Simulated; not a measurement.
# NaF (Villiaumite): the gap up the ladder of methods, part 2 of 2

What gap does each level of theory give for NaF (Villiaumite), and in what time?

Density functionals, hybrids and G0W0, plane waves, PAW. Known limits of the many-body steps: finite bands, screening cutoff and k mesh; no spin-orbit coupling in G0W0.

So far. Step 7 (DDH-PBE0 on the 6×6×6 mesh): Over mesh and listed points the gap is 12.744 eV, direct, at k = Γ. DDH-PBE0 against PBE0: 12.744 − 9.304 = +3.440 eV, with the same mesh, files and cutoff, and both edges at the same k points. Step 8 (G0W0@PBE, 6×6×6 mesh, 158 empty bands, screening to 200 …): Over 15 of 16 irreducible mesh points the G0W0 gap is 10.602 eV, direct, at k = Γ. The PBE gap of this run on the mesh is 6.365 eV.

The database entry behind the starting cell differs from later determinations by our own check (0.1 to 0.3 % short, probably kX units), so it need not match the best structure at ambient conditions.

In doubt: masses and optical values from hybrid runs of this build are listed as unsure (steps 9, 10), which bears on the screening that GW takes from such a start.

## (9) G0W0@HSE06, 6×6×6 mesh, 73 empty bands, screening to 120 eV, PAW set soft_1 files

This step: G0W0 on HSE06, plane waves, PAW; PAW set soft_1.

The input, input.yaml:

```yaml
crystal:
  lattice:
    - [0.0, 2.31, 2.31]
    - [2.31, 0.0, 2.31]
    - [2.31, 2.31, 0.0]
  atoms:
    - { symbol: Na, position: [0.0, 0.0, 0.0] }
    - { symbol: F, position: [0.5, 0.5, 0.5] }
kpoints:
  mp_grid: { grid: [6, 6, 6] }
hamiltonian:
  xc: hse06
  pseudopotentials: { kind: paw, paw: { folder: soft_1 } }
scf:
  occupations: { method: fixed }
gw:
  n_empty_bands: 73
  ecut_chi: 120
  qp_bands: [v2, c2]
  qp_kpoints: band_edges
  screening: { model: contour_deformation }
```

Run with:

```bash
dft run input.yaml --threads 24 --pin off --max-ram 82944MiB --backend cuda --events-out ev --progress --plain --runs-dir out --devices 1 --max-vram 78GiB
```

Numbers of over 12 decimals in the logs are rounded to 6 here.

Output:

```text
GPUs: using 1 of 1 available (devices: 1).
[...]
Crystal: 2 atoms, lattice volume = 24.653 Å³
Basis set: ecut = 420 eV, 531 PW (Γ)
Bands: 12, of which v1, the nominal top of the filled ones, is band 8 counted from 1 (7 counted from 0)
Symmetry: 48 space group operations
[...]
k-points: 16 of 216
[...]
2     7     -0.9118   -31.1378     4.4448   -25.0488  0.8385    -2.5746    -2.5560  root
     2     8     -0.9118   -31.1378     4.4448   -25.0488  0.8385    -2.5746    -2.5560  root
     2     9     10.8134    -6.6559    -2.5623   -10.7650  0.9085    12.3690    12.3602  root
[...]
14     7     -1.4689   -30.1877     4.3699   -24.0516  0.8390    -3.2577    -3.2351  root
    14     8     -1.1440   -30.7713     4.4234   -24.6525  0.8384    -2.8595    -2.8393  root
    14     9     14.0412    -5.3612    -2.7253    -9.6108  0.9045    15.5760    15.5656  root
    14    10     14.6138    -6.4450    -2.7131   -10.8480  0.8974    16.3176    16.3036  root
```

Wall time 5.7 s (1 × NVIDIA GB200 (shared by 2 runs) with 24 threads of Arm Neoverse V2, shared host); peak memory 1.2 GiB.

Numbers from this step:

```
bands summed                                    : 81
RPA ε∞ on this mesh (eigenvalues)               : 1.647, 1.647, 1.647
plane waves in the screening matrix             : 65
G0W0 gap over the corrected points              : 11.46 eV
k of the valence top                            : 0, 0, 0
k of the conduction bottom                      : 0, 0, 0
starting gap on the mesh                        : 8.535 eV
Z at the valence top                            : 0.8390
Z at the conduction bottom                      : 0.9175
least direct G0W0 gap over the corrected points : 11.46 eV
```

Over 15 of 16 irreducible mesh points the G0W0 gap is 11.463 eV, direct, at k = Γ. The HSE06 gap of this run on the mesh is 8.535 eV. The two states that bound the G0W0 gap lie that far apart at the start, so the correction of the gap is 11.463 − 8.535 = +2.928 eV. G0W0@HSE06 against G0W0@PBE with 81 bands (a further run, in the table below): 11.463 − 10.422 = +1.041 eV, with the same mesh, files and cutoffs, and both edges at the same k points.

## (10) G0W0@PBE0, 6×6×6 mesh, 73 empty bands, screening to 120 eV, PAW set soft_1 files

This step: G0W0 on PBE0, plane waves, PAW; PAW set soft_1.

input.yaml: that of step 9 with these lines changed.

```diff
@@ -11,3 +11,3 @@
 hamiltonian:
-  xc: hse06
+  xc: pbe0
   pseudopotentials: { kind: paw, paw: { folder: soft_1 } }
```

Output:

```text
GPUs: using 1 of 1 available (devices: 1).
[...]
Crystal: 2 atoms, lattice volume = 24.653 Å³
Basis set: ecut = 420 eV, 531 PW (Γ)
Bands: 12, of which v1, the nominal top of the filled ones, is band 8 counted from 1 (7 counted from 0)
Symmetry: 48 space group operations
[...]
k-points: 16 of 216
[...]
2     7     -1.3306   -31.1370     4.2936   -25.4646  0.8463    -2.7208    -2.7094  root
     2     8     -1.3306   -31.1370     4.2936   -25.4646  0.8463    -2.7208    -2.7094  root
     2     9     11.1785    -6.6503    -2.4810   -10.3918  0.9134    12.4441    12.4390  root
[...]
14     7     -1.8932   -30.1861     4.2145   -24.4723  0.8470    -3.4067    -3.3926  root
    14     8     -1.5651   -30.7703     4.2702   -25.0705  0.8463    -3.0072    -2.9946  root
    14     9     14.4047    -5.3586    -2.6334    -9.2416  0.9100    15.6603    15.6543  root
    14    10     14.9823    -6.4389    -2.6158   -10.4695  0.9033    16.4053    16.3971  root
```

Elapsed: 4.9 s, on 1 × NVIDIA GB200 (shared by 2 runs) with 24 threads; peak memory 1.2 GiB; 20 s of CPU time.

This step gave:

```yaml
bands_summed: 81
rpa_eps_infinity_on_this_mesh_eigenvalues: 1.622, 1.622, 1.622
plane_waves_in_the_screening_matrix: 65
g0w0_gap_over_the_corrected_points: 11.69 eV
k_of_the_valence_top: 0, 0, 0
k_of_the_conduction_bottom: 0, 0, 0
starting_gap_on_the_mesh: 9.304 eV
z_at_the_valence_top: 0.8466
z_at_the_conduction_bottom: 0.9217
least_direct_g0w0_gap_over_the_corrected_points: 11.69 eV
```

Over 15 of 16 irreducible mesh points the G0W0 gap is 11.687 eV, direct, at k = Γ. The PBE0 gap of this run on the mesh is 9.304 eV. The two states that bound the G0W0 gap lie that far apart at the start, so the correction of the gap is 11.687 − 9.304 = +2.383 eV. G0W0@PBE0 against G0W0@HSE06 with 81 bands: 11.687 − 11.463 = +0.224 eV, with the same mesh, files and cutoffs, and both edges at the same k points.

## (11) Gap and time by level

Each gap is the least one over the points named; times are wall times on shared hosts, not benchmarks. A G0W0 time includes the run's own self-consistent start. Runs with listed points see these and the mesh alone, so an edge that moves elsewhere is missed. Rows marked * are further runs, not shown as steps, whose inputs differ from the G0W0 step on the same start in the columns given; solver thresholds can differ too.

```tsv
level	mesh	files, cutoff	bands summed, screening	points	gap (eV)	valence top	conduction bottom	least direct gap (eV)	time
LDA	8×8×8	soft_1 PAW, 420 eV	-	mesh and listed points	6.022	Γ	Γ	6.022	1 s
PBEsol	8×8×8	soft_1 PAW, 420 eV	-	mesh and listed points	6.229	Γ	Γ	6.229	1.4 s
PBE	8×8×8	soft_1 PAW, 420 eV	-	mesh and path	6.365	Γ	Γ	6.365	1.5 s
HSE06	6×6×6	soft_1 PAW, 420 eV	-	mesh and listed points	8.535	Γ	Γ	8.535	2.8 s
PBE0	6×6×6	soft_1 PAW, 420 eV	-	mesh and listed points	9.304	Γ	Γ	9.304	2.4 s
DDH-PBE0	6×6×6	soft_1 PAW, 420 eV	-	mesh and listed points	12.744	Γ	Γ	12.744	3.5 s
G0W0@PBE*	6×6×6	soft_1 PAW, 420 eV	34, 60 eV	15 of 16 irreducible mesh points	10.528	Γ	Γ	10.528	2.5 s
G0W0@PBE*	6×6×6	soft_1 PAW, 420 eV	81, 120 eV	15 of 16 irreducible mesh points	10.422	Γ	Γ	10.422	2.4 s
G0W0@PBE	6×6×6	soft_1 PAW, 420 eV	166, 200 eV	15 of 16 irreducible mesh points	10.602	Γ	Γ	10.602	3.2 s
G0W0@PBE*	4×4×4	soft_1 PAW, 420 eV	81, 120 eV	7 of 8 irreducible mesh points	10.440	Γ	Γ	10.440	1.4 s
G0W0@HSE06	6×6×6	soft_1 PAW, 420 eV	81, 120 eV	15 of 16 irreducible mesh points	11.463	Γ	Γ	11.463	5.7 s
G0W0@PBE0	6×6×6	soft_1 PAW, 420 eV	81, 120 eV	15 of 16 irreducible mesh points	11.687	Γ	Γ	11.687	4.9 s
```

## (12) Results

| Quantity | Value |
| --- | --- |
| LDA, over mesh and listed points | 6.022 eV |
| PBEsol, over mesh and listed points | 6.229 eV |
| PBE, over mesh and path | 6.365 eV |
| HSE06, over mesh and listed points | 8.535 eV |
| PBE0, over mesh and listed points | 9.304 eV |
| DDH-PBE0, over mesh and listed points | 12.744 eV |
| G0W0@PBE (166 bands, 6×6×6), over 15 of 16 irreducible mesh points | 10.602 eV |
| G0W0@HSE06, over 15 of 16 irreducible mesh points | 11.463 eV |
| G0W0@PBE0, over 15 of 16 irreducible mesh points | 11.687 eV |
| known limits | finite bands, screening cutoff and k mesh; no spin-orbit coupling in G0W0 |

In words: The rows run from 6.022 eV (LDA) to 12.744 eV (DDH-PBE0). They differ in mesh, bands and screening cutoff of G0W0 and the points over which the gap was sought as well as in level, so only pairs that share these are like for like. PBEsol against LDA: 6.229 − 6.022 = +0.207 eV, with the same mesh, files and cutoff, and both edges at the same k points. PBE against PBEsol: 6.365 − 6.229 = +0.136 eV, with the same mesh, files and cutoff, and both edges at the same k points. PBE0 against HSE06: 9.304 − 8.535 = +0.769 eV, with the same mesh, files and cutoff, and both edges at the same k points. DDH-PBE0 against PBE0: 12.744 − 9.304 = +3.440 eV, with the same mesh, files and cutoff, and both edges at the same k points. G0W0@HSE06 against G0W0@PBE with 81 bands: 11.463 − 10.422 = +1.041 eV, with the same mesh, files and cutoffs, and both edges at the same k points. G0W0@PBE0 against G0W0@HSE06 with 81 bands: 11.687 − 11.463 = +0.224 eV, with the same mesh, files and cutoffs, and both edges at the same k points. The dielectric-dependent hybrid took 0.534 of exact exchange, against 0.25 in PBE0. G0W0@PBE (166 bands, 6×6×6) moves the gap of its own start on the mesh by 10.602 − 6.365 = +4.237 eV, between the same two levels. Both edges that PBE shows over mesh and path lie at k points where levels were corrected. Levels at other points were not corrected, so a lower G0W0 gap elsewhere in the zone is not ruled out. G0W0@HSE06 moves the gap of its own start on the mesh by 11.463 − 8.535 = +2.928 eV, between the same two levels. Both edges that HSE06 shows over mesh and listed points lie at k points where levels were corrected. Levels at other points were not corrected, so a lower G0W0 gap elsewhere in the zone is not ruled out. G0W0@PBE0 moves the gap of its own start on the mesh by 11.687 − 9.304 = +2.383 eV, between the same two levels. Both edges that PBE0 shows over mesh and listed points lie at k points where levels were corrected. Levels at other points were not corrected, so a lower G0W0 gap elsewhere in the zone is not ruled out. For G0W0@PBE: from 34 bands and 60 eV to 166 bands and 200 eV the gap moves by 10.602 − 10.528 = +0.074 eV (rung by rung 10.528, 10.422, 10.602 eV); bands and screening cutoff rise together, so their parts are not told apart. The gap turns back along the series (10.528, 10.422, 10.602 eV), so no line is drawn and the limit is not known. The other G0W0 rows are shown at one basis each (81 bands), so their distance from the limit is not known here. With the 4×4×4 mesh in place of the 6×6×6 mesh and all else as in the G0W0@PBE row with 81 bands, the gap differs by 10.440 − 10.422 = +0.018 eV, and that of the start by 6.364 − 6.365 = −0.001 eV. For G0W0@PBE (166 bands, 6×6×6): the program marks 9 of the 60 corrected levels as in doubt (energies apart), neither edge state among them. The G0W0 runs are scalar-relativistic. G0W0@PBE runs of this series with other atomic data on the same mesh, not shown as steps, give 10.390 eV (hard PAW, 1050 eV, 81 bands, screening to 120 eV; the table's row with the same empty bands and screening cutoff has 10.422 eV); where bands and cutoffs differ too, the part of the files is not isolated.

[Paths, hosts, dates, memory and timing lines, banners, echoed tables and standing remarks are left out of the program output.]

[Logs are printed without paths, hosts, clocks, repeated set-up lines and the standing remarks that a program may print on its own settings, such as how far it seeks lower states.]

[Runs of the session that timed out or met a known fault of the program may be left out.]

[Cells called generated may have been cut or substituted from an entry of the Crystallography Open Database or the Materials Project.]

[Hosts, paths, dates, database ids (printed as entryN), source tags and the programs' standing remarks are cut or masked in the printed files.]

[Where an RPA ε∞ is given, it is that of the G0W0 mesh and is not shown converged in it. Names of k-points follow the symmetry that the program found, which can be lower than the space group named. Band edges on a path are those of the sampled points; other points can move an edge, and change direct to indirect where valleys lie close.]

[Hybrid gaps are those of their k-mesh and are not shown converged in it.]
